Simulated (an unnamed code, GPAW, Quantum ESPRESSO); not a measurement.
# Bands by layer and vacuum level of monolayer T-TaSe2, part 6 of 8

Aim: the bands that angle-resolved photoemission would see on monolayer T-TaSe2, and the vacuum level. The plain 1×1 cell leaves out the charge-density wave that the real sheet forms. Spin–orbit coupling is left out of the bands unless a step names it.

unnamed code, Quantum ESPRESSO 7.5 and GPAW 26.7.0; DFT, LDA, plane-wave PAW, default files, scalar-relativistic (the session's first sound run).

So far, work function, upper face (eV): 4.92 in steps 3, 4 and 6.

## (8) Quantum ESPRESSO: bands

Level of this step: DFT, LDA, plane waves, ultrasoft GBRV pseudopotentials, scalar-relativistic (Quantum ESPRESSO).

The bands are solved at chosen points on the fixed potential, and their plane-wave coefficients give each state's share by layer.

bands.in reads:

```
&control
  calculation = 'bands'
  prefix = 'pes'
  outdir = './tmp'
  pseudo_dir = './pp'
  verbosity = 'high'
/
&system
  ibrav = 0
  nat = 3
  ntyp = 2
  ecutwfc = 40.0
  ecutrho = 200.0
  occupations = 'smearing'
  nbnd = 21
  smearing = 'fd'
  degauss = 0.00367
  nspin = 2
  starting_magnetization(2) = -0.046
/
&electrons
  conv_thr = 1.8e-08
  mixing_beta = 0.3
  electron_maxstep = 120
  mixing_mode = 'local-TF'
  diago_full_acc = .true.
/
ATOMIC_SPECIES
Se 78.9710 se_lda_v1.uspp.F.UPF
Ta 180.9479 ta_lda_v1.uspp.F.UPF
CELL_PARAMETERS angstrom
 3.360697161 -0.000000000 -0.000000000
 -1.680348580 2.910449116 -0.000000000
 -0.000000000 -0.000000000 18.255018111
ATOMIC_POSITIONS crystal
Se 0.333333333 0.666666667 0.590966557
Ta 0.000000000 0.000000000 0.500000000
Se 0.666666667 0.333333333 0.409033443
K_POINTS crystal
48
 0.33333333 0.33333333 0.00000000 1
 0.31666667 0.31666667 0.00000000 1
 0.30000000 0.30000000 0.00000000 1
 0.28333333 0.28333333 0.00000000 1
 0.26666667 0.26666667 0.00000000 1
 0.25000000 0.25000000 0.00000000 1
 ! [... 40 more points ...]
 0.36666667 0.26666667 0.00000000 1
 0.35000000 0.30000000 0.00000000 1
```

Started as:

```console
OMP_NUM_THREADS=1 mpirun -n 4 pw.x -nk 4 -in bands.in > bands.out
```

The log of the run:

```text
[banner, memory and clock lines left out]
Program PWSCF v.7.5 starts

          URL

     Atomic positions and unit cell read from directory:
     ./tmp/pes.save/

     Message from routine setup:
     using ibrav=0 with symmetry is DISCOURAGED, use correct ibrav instead

     G-vector sticks info

     bravais-lattice index     =            0
     lattice parameter (alat)  =       6.3508  a.u.
     unit-cell volume          =    1204.9479 (a.u.)^3
     number of atoms/cell      =            3
     number of atomic types    =            2
     number of electrons       =        25.00
     number of Kohn-Sham states=           21
     kinetic-energy cutoff     =      40.0000  Ry
     charge density cutoff     =     200.0000  Ry
     Exchange-correlation= SLA  PZ   NOGX NOGC
                           (   1   1   0   0   0   0   0)

     celldm(1)=   6.350797  celldm(2)=   0.000000  celldm(3)=   0.000000
     celldm(4)=   0.000000  celldm(5)=   0.000000  celldm(6)=   0.000000

     crystal axes: (cart. coord. in units of alat)
               a(1) = (   1.000000  -0.000000  -0.000000 )
               a(2) = (  -0.500000   0.866025  -0.000000 )
               a(3) = (  -0.000000  -0.000000   5.431914 )

     reciprocal axes: (cart. coord. in units 2 pi/alat)
               b(1) = (  1.000000  0.577350  0.000000 )
               b(2) = (  0.000000  1.154701  0.000000 )
               b(3) = (  0.000000  0.000000  0.184097 )

     PseudoPot. # 1 for Se read from file:
     ./pp/se_lda_v1.uspp.F.UPF
     Pseudo is Ultrasoft + core correction, Zval =  6.0
     Generated by new atomic code, or converted to UPF format
     Using radial grid of  877 points,  6 beta functions with:
                l(1) =   0
                l(2) =   0
                l(3) =   1
                l(4) =   1
                l(5) =   2
                l(6) =   2
     Q(r) pseudized with  8 coefficients,  rinner =    1.300   1.300   1.300
                                                       1.300   1.300

     PseudoPot. # 2 for Ta read from file:
     ./pp/ta_lda_v1.uspp.F.UPF
     Pseudo is Ultrasoft + core correction, Zval = 13.0
     Generated by new atomic code, or converted to UPF format
     Using radial grid of  921 points,  7 beta functions with:
                l(1) =   0
                l(2) =   0
                l(3) =   1
                l(4) =   1
                l(5) =   2
                l(6) =   2
                l(7) =   3
     Q(r) pseudized with  6 coefficients,  rinner =    1.300   1.300   1.300
                                                       1.300   1.300   1.300
                                                       1.300

     atomic species   valence    mass     pseudopotential
     Se                6.00    78.97100     Se( 1.00)
     Ta               13.00   180.94790     Ta( 1.00)

     Starting magnetic structure
     atomic species   magnetization
     Se              0.000
     Ta             -0.046

     12 Sym. Ops., with inversion, found

                                    s                        frac. trans.

      isym =  1     identity

 cryst.   s( 1) = (     1          0          0      )
                  (     0          1          0      )
                  (     0          0          1      )

 cart.    s( 1) = (  1.0000000 -0.0000000  0.0000000 )
                  (  0.0000000  1.0000000  0.0000000 )
                  (  0.0000000  0.0000000  1.0000000 )

      isym =  2     180 deg rotation - cart. axis [1,0,0]

 cryst.   s( 2) = (     1          0          0      )
                  (    -1         -1          0      )
                  (     0          0         -1      )

 cart.    s( 2) = (  1.0000000 -0.0000000  0.0000000 )
                  (  0.0000000 -1.0000000  0.0000000 )
                  (  0.0000000  0.0000000 -1.0000000 )

      isym =  3     120 deg rotation - cryst. axis [0,0,1]

 cryst.   s( 3) = (     0          1          0      )
                  (    -1         -1          0      )
                  (     0          0          1      )

 cart.    s( 3) = ( -0.5000000 -0.8660254  0.0000000 )
                  (  0.8660254 -0.5000000  0.0000000 )
                  (  0.0000000  0.0000000  1.0000000 )

      isym =  4     120 deg rotation - cryst. axis [0,0,-1]

 cryst.   s( 4) = (    -1         -1          0      )
                  (     1          0          0      )
                  (     0          0          1      )

 cart.    s( 4) = ( -0.5000000  0.8660254  0.0000000 )
                  ( -0.8660254 -0.5000000  0.0000000 )
                  (  0.0000000  0.0000000  1.0000000 )

      isym =  5     180 deg rotation - cryst. axis [0,1,0]

 cryst.   s( 5) = (    -1         -1          0      )
[...]
cart.    s( 5) = ( -0.5000000 -0.8660254  0.0000000 )
[...]
isym =  6     180 deg rotation - cryst. axis [1,1,0]

 cryst.   s( 6) = (     0          1          0      )
[...]
cart.    s( 6) = ( -0.5000000  0.8660254  0.0000000 )
[...]
isym =  7     inversion

 cryst.   s( 7) = (    -1          0          0      )
[...]
cart.    s( 7) = ( -1.0000000  0.0000000  0.0000000 )
[...]
isym =  8     inv. 180 deg rotation - cart. axis [1,0,0]

 cryst.   s( 8) = (    -1          0          0      )
[...]
cart.    s( 8) = ( -1.0000000  0.0000000  0.0000000 )
[...]
isym =  9     inv. 120 deg rotation - cryst. axis [0,0,1]

 cryst.   s( 9) = (     0         -1          0      )
[...]
cart.    s( 9) = (  0.5000000  0.8660254  0.0000000 )
[...]
isym = 10     inv. 120 deg rotation - cryst. axis [0,0,-1]

 cryst.   s(10) = (     1          1          0      )
[...]
cart.    s(10) = (  0.5000000 -0.8660254  0.0000000 )
[...]
isym = 11     inv. 180 deg rotation - cryst. axis [0,1,0]

 cryst.   s(11) = (     1          1          0      )
                  (     0         -1          0      )
                  (     0          0          1      )

 cart.    s(11) = (  0.5000000  0.8660254  0.0000000 )
                  (  0.8660254 -0.5000000  0.0000000 )
                  (  0.0000000  0.0000000  1.0000000 )

      isym = 12     inv. 180 deg rotation - cryst. axis [1,1,0]

 cryst.   s(12) = (     0         -1          0      )
                  (    -1          0          0      )
                  (     0          0          1      )

 cart.    s(12) = (  0.5000000 -0.8660254  0.0000000 )
                  ( -0.8660254 -0.5000000  0.0000000 )
                  (  0.0000000  0.0000000  1.0000000 )

[...]
k(   44) = (   0.4166667   0.1666667   0.0000000), wk =   0.0208333
        k(   45) = (   0.4000000   0.2000000   0.0000000), wk =   0.0208333
        k(   46) = (   0.3833333   0.2333333   0.0000000), wk =   0.0208333
        k(   47) = (   0.3666667   0.2666667   0.0000000), wk =   0.0208333
        k(   48) = (   0.3500000   0.3000000   0.0000000), wk =   0.0208333

     Dense  grid:    57713 G-vectors     FFT dimensions: (  30,  30, 160)

     Smooth grid:    41149 G-vectors     FFT dimensions: (  25,  25, 144)

     Generating pointlists ...
     new r_m :   0.3135 (alat units)  1.9908 (a.u.) for type    1
     new r_m :   0.3135 (alat units)  1.9908 (a.u.) for type    2

     The potential is recalculated from file :
     ./tmp/pes.save/charge-density

     negative rho (up, down):  4.695E-02 4.695E-02
     Starting wfcs are   21 randomized atomic wfcs

     Band Structure Calculation
     Davidson diagonalization with overlap

     Computing kpt #:     1  of    24 on this pool

     Computing kpt #:     2  of    24 on this pool

     Computing kpt #:     3  of    24 on this pool

     Computing kpt #:     4  of    24 on this pool

     Computing kpt #:     5  of    24 on this pool

     Computing kpt #:     6  of    24 on this pool

     Computing kpt #:     7  of    24 on this pool

     Computing kpt #:     8  of    24 on this pool

     Computing kpt #:     9  of    24 on this pool

     Computing kpt #:    10  of    24 on this pool

     Computing kpt #:    11  of    24 on this pool

     Computing kpt #:    12  of    24 on this pool

     Computing kpt #:    13  of    24 on this pool

     Computing kpt #:    14  of    24 on this pool

     Computing kpt #:    15  of    24 on this pool

     Computing kpt #:    16  of    24 on this pool

     Computing kpt #:    17  of    24 on this pool

     Computing kpt #:    18  of    24 on this pool

     Computing kpt #:    19  of    24 on this pool

     Computing kpt #:    20  of    24 on this pool

     Computing kpt #:    21  of    24 on this pool

     Computing kpt #:    22  of    24 on this pool

     Computing kpt #:    23  of    24 on this pool

     Computing kpt #:    24  of    24 on this pool

     ethr =  7.20E-11,  avg # of iterations = 66.7

     End of band structure calculation

 ------ SPIN UP ------------

          k = 0.3333 0.5774 0.0000 (  5124 PWs)   bands (ev):

   -67.9928 -34.6350 -34.6350 -34.4237 -12.4062 -12.4062  -4.9070  -4.6270
    -4.6270  -2.9904  -2.9077  -2.9077   1.9934   1.9934   2.2457   4.8356
     4.8356   6.1664   8.5863   8.5863   8.6078

          k = 0.3167 0.5485 0.0000 (  5112 PWs)   bands (ev):

   -67.9928 -34.6480 -34.6202 -34.4240 -12.4416 -12.3855  -5.0277  -4.6282
    -4.4634  -3.0881  -2.8758  -2.8380   1.8485   1.9478   2.4626   4.5631
     5.0925   6.1961   8.2627   8.4557   9.0047

          k = 0.3000 0.5196 0.0000 (  5124 PWs)   bands (ev):

   -67.9930 -34.6583 -34.6051 -34.4249 -12.4824 -12.3918  -5.1665  -4.6201
    -4.2062  -3.1960  -2.8861  -2.7088   1.7229   1.8113   2.7946   4.2811
     5.3396   6.2682   7.9520   8.2414   9.3475

          k = 0.2833 0.4907 0.0000 (  5132 PWs)   bands (ev):

   -67.9933 -34.6652 -34.5900 -34.4264 -12.5284 -12.4293  -5.2436  -4.6063
    -3.9340  -3.2662  -2.9435  -2.5594   1.6162   1.6874   3.1108   4.0214
     5.5465   6.3697   7.6979   7.9814   8.9300

          k = 0.2667 0.4619 0.0000 (  5128 PWs)   bands (ev):

   -67.9937 -34.6682 -34.5748 -34.4284 -12.5790 -12.4993  -5.2489  -4.5905
    -3.6614  -3.2880  -3.0455  -2.3938   1.5267   1.5728   3.3684   3.8080
     5.6718   6.4981   7.5311   7.7237   8.5569

          k = 0.2500 0.4330 0.0000 (  5130 PWs)   bands (ev):

   -67.9943 -34.6671 -34.5599 -34.4311 -12.6336 -12.6008  -5.1818  -4.5746
    -3.4166  -3.2562  -3.1655  -2.2146   1.4527   1.4546   3.5233   3.6613
     5.6799   6.6513   7.4625   7.4975   8.2483

          k = 0.2333 0.4041 0.0000 (  5134 PWs)   bands (ev):

   -67.9950 -34.6618 -34.5455 -34.4345 -12.7301 -12.6912  -5.0462  -4.5563
    -3.4274  -3.1714  -3.0729  -2.0251   1.3222   1.3931   3.5372   3.6020
     5.5745   6.8104   7.2904   7.4428   8.0296

          k = 0.2167 0.3753 0.0000 (  5136 PWs)   bands (ev):

   -67.9959 -34.6524 -34.5317 -34.4386 -12.8817 -12.7511  -4.8510  -4.5303
    -3.6159  -3.0387  -2.8402  -1.8295   1.1751   1.3483   3.4666   3.5751
     5.3927   6.8803   7.1392   7.3748   7.8491

          k = 0.2000 0.3464 0.0000 (  5144 PWs)   bands (ev):

[...]
5.1699   6.6810   7.2043   7.2232   7.6217

          k = 0.1833 0.3175 0.0000 (  5147 PWs)   bands (ev):

[...]
4.9283   6.4085   6.9577   7.3054   7.4396

          k = 0.1667 0.2887 0.0000 (  5153 PWs)   bands (ev):

[...]
4.6818   6.1367   6.6792   7.0762   7.5836

          k = 0.1500 0.2598 0.0000 (  5161 PWs)   bands (ev):

[...]
4.4421   5.8794   6.3971   6.8273   7.7500

          k = 0.1333 0.2309 0.0000 (  5163 PWs)   bands (ev):

[...]
4.2240   5.6415   6.1270   6.5916   7.8746

          k = 0.1167 0.2021 0.0000 (  5177 PWs)   bands (ev):

[...]
4.2316   5.4246   5.8777   6.3710   7.8546

          k = 0.1000 0.1732 0.0000 (  5161 PWs)   bands (ev):

[...]
4.3718   5.2289   5.6543   6.1644   7.6208

          k = 0.0833 0.1443 0.0000 (  5179 PWs)   bands (ev):

[...]
4.4984   5.0535   5.4598   5.9696   7.3903

[...]
------ SPIN DOWN ----------

[...]
k = 0.4667 0.3464 0.0000 (  5132 PWs)   bands (ev):

[...]
4.7998   5.4341   6.4911   7.6105   8.4981

          k = 0.4500 0.3753 0.0000 (  5126 PWs)   bands (ev):

[...]
4.8940   5.7230   6.6242   8.0043   8.6316

          k = 0.4333 0.4041 0.0000 (  5124 PWs)   bands (ev):

[...]
4.9948   6.0737   6.7589   8.3795   8.5623

          k = 0.4167 0.4330 0.0000 (  5114 PWs)   bands (ev):

[...]
5.0871   6.4643   6.8184   8.4406   8.6585

          k = 0.4000 0.4619 0.0000 (  5122 PWs)   bands (ev):

   -67.9935 -34.6864 -34.5669 -34.4268 -12.6413 -12.3187  -5.6736  -4.5378
    -3.5500  -3.1433  -3.0835  -2.3153   0.8492   2.6820   3.0110   4.1465
     5.1596   6.7386   6.8793   8.4262   8.8784

          k = 0.3833 0.4907 0.0000 (  5116 PWs)   bands (ev):

   -67.9933 -34.6751 -34.5845 -34.4258 -12.5722 -12.3331  -5.4818  -4.5662
    -3.8107  -3.1444  -3.1220  -2.4564   1.1228   2.5135   2.8010   4.2231
     5.1978   6.5498   7.3074   8.4981   9.0578

          k = 0.3667 0.5196 0.0000 (  5118 PWs)   bands (ev):

   -67.9931 -34.6626 -34.6024 -34.4249 -12.5059 -12.3522  -5.2709  -4.5936
    -4.1475  -3.1128  -3.0522  -2.6145   1.4152   2.3330   2.5851   4.3799
     5.1740   6.3451   7.7403   8.5823   9.1042

          k = 0.3500 0.5485 0.0000 (  5112 PWs)   bands (ev):

   -67.9929 -34.6492 -34.6195 -34.4242 -12.4485 -12.3765  -5.0521  -4.6151
    -4.4546  -3.0527  -2.9716  -2.7764   1.7228   2.1563   2.3797   4.5914
     5.0536   6.2077   8.1716   8.6231   8.9128

     XML data file, pseudopotentials, collected wavefunctions

```

A(k,E), total, spin up over k along the path and E. Zero: Fermi level.

Values in eV⁻¹, 12 rows by 16 columns, each cell a mean:
```
0.2 1.5 1.7 1.0 1.2 0.6 0.0 0.3 0.9 0.9 0.3 0.4 1.1 1.0 0.8 0.1
0.8 0.4 0.3 0.9 0.3 0.1 0.0 0.1 0.2 0.7 1.5 1.5 0.8 1.0 1.7 1.0
2.1 1.7 0.8 0.7 1.6 1.6 0.3 0.9 1.7 1.3 0.4 0.1 0.0 0.1 0.2 1.8
0.1 0.3 1.2 1.3 1.0 1.3 3.7 2.2 0.6 0.1 0.1 0.1 0.0 0.2 0.9 0.2
0.0 0.0 0.1 0.1 0.3 1.4 1.0 1.6 1.3 1.1 0.8 0.4 0.4 0.8 0.1 0.0
0.0 0.1 0.2 0.9 1.3 1.0 0.1 0.4 1.3 1.5 1.2 1.6 1.6 0.4 0.1 0.0
0.2 0.8 1.0 1.6 2.0 1.5 1.8 1.6 1.7 1.4 1.5 1.1 1.1 1.7 0.9 0.2
2.7 2.3 2.0 0.8 0.8 1.0 1.1 1.2 0.6 0.8 0.6 1.1 1.1 1.2 2.2 2.7
0.8 1.1 1.2 1.7 0.9 0.3 0.1 0.1 0.7 1.2 1.6 1.1 1.2 1.2 1.1 0.8
2.3 1.7 1.6 1.0 0.8 0.2 0.1 0.1 0.5 1.0 1.2 0.9 0.7 0.7 0.9 2.2
0.1 0.2 0.1 0.1 0.2 0.8 0.9 0.9 0.5 0.1 0.2 0.9 0.8 0.9 0.9 0.2
0.0 0.0 0.0 0.0 0.0 0.0 0.0 0.0 0.0 0.0 0.0 0.1 0.2 0.1 0.0 0.0
```
Columns: k along the path (Å⁻¹) from 0 to 2.95; rows upwards: E (eV) from -7.7 to 3.7.

Peaks of A(k,E) at the labelled points: for each region the eleven nearest the zero at most, each over 6 % of that point's highest, and the highest may be left out; weight and spread sum the levels within three half widths or 0.3 eV, so near peaks share levels. Peaks of the spectral function, the first 40 of 51 rows:

```csv
point,weight on,E (eV),A (1/eV),weight near the peak,rms spread of levels (eV)
K,total,-5.36,7.878,6,0.132
K,total,-5.08,13.51,6,0.132
K,total,-3.38,16.89,6,0.039
K,total,1.54,13.62,6,0.119
K,total,1.78,8.168,6,0.119
K,top,-5.36,2.391,1.714,0.135
K,top,-5.08,3.718,1.714,0.135
K,top,-3.4,4.914,1.796,0.041
K,top,1.54,2.205,0.756,0.075
K,middle,-5.34,0.746,0.712,0.119
K,middle,-5.08,1.807,0.712,0.119
K,middle,-3.36,3.464,1.115,0.02
K,middle,1.54,6.136,2.917,0.123
K,middle,1.78,4.437,2.917,0.123
Γ,total,-6.3,6.388,2,0
Γ,total,-2.92,13.42,6,0.134
Γ,total,-2.66,7.785,6,0.134
Γ,total,-0.02,8.132,2,0
Γ,total,0.34,25.09,8,0.018
Γ,top,-6.3,1.389,0.435,0
Γ,top,-2.92,2.141,1.225,0.143
Γ,top,-2.64,2.194,1.225,0.143
Γ,top,-0.02,1.741,0.415,0
Γ,top,0.32,5.659,1.776,0.013
Γ,middle,-6.3,2.394,0.75,0
Γ,middle,-2.92,4.85,1.656,0.08
Γ,middle,-0.02,1.951,0.49,0
Γ,middle,0.36,6.269,1.951,0.007
M,total,-6.7,6.411,2,0
M,total,-4.92,6.485,2,0
M,total,-4.2,6.55,2,0
M,total,-3.22,6.606,2,0
M,total,-2.58,6.621,2,0
M,total,-1.24,12.38,4,0.017
M,total,2.72,6.642,2,0
M,total,3.18,6.629,2,0
M,top,-6.7,1.707,0.532,0
M,top,-4.92,2.323,0.723,0
M,top,-4.2,1.552,0.469,0
M,top,-3.22,1.554,0.467,0
```

Levels are drawn here with a half width of 0.1 eV, so heights of A(k,E) don't compare between steps with other widths.

(Continued in part 7 of 8.)

[Logs are printed without paths, hosts, clocks, repeated set-up lines and the standing remarks that a program may print on its own settings, such as how far it seeks lower states.]

[Hosts, paths, dates, database ids (printed as entryN), source tags and the programs' standing remarks are cut or masked in the printed files.]

[Maps of the electrostatic potential energy from the unnamed code leave out the sawtooth potential of an applied field or a dipole correction, so their vacuum need not be flat; work functions include it.]
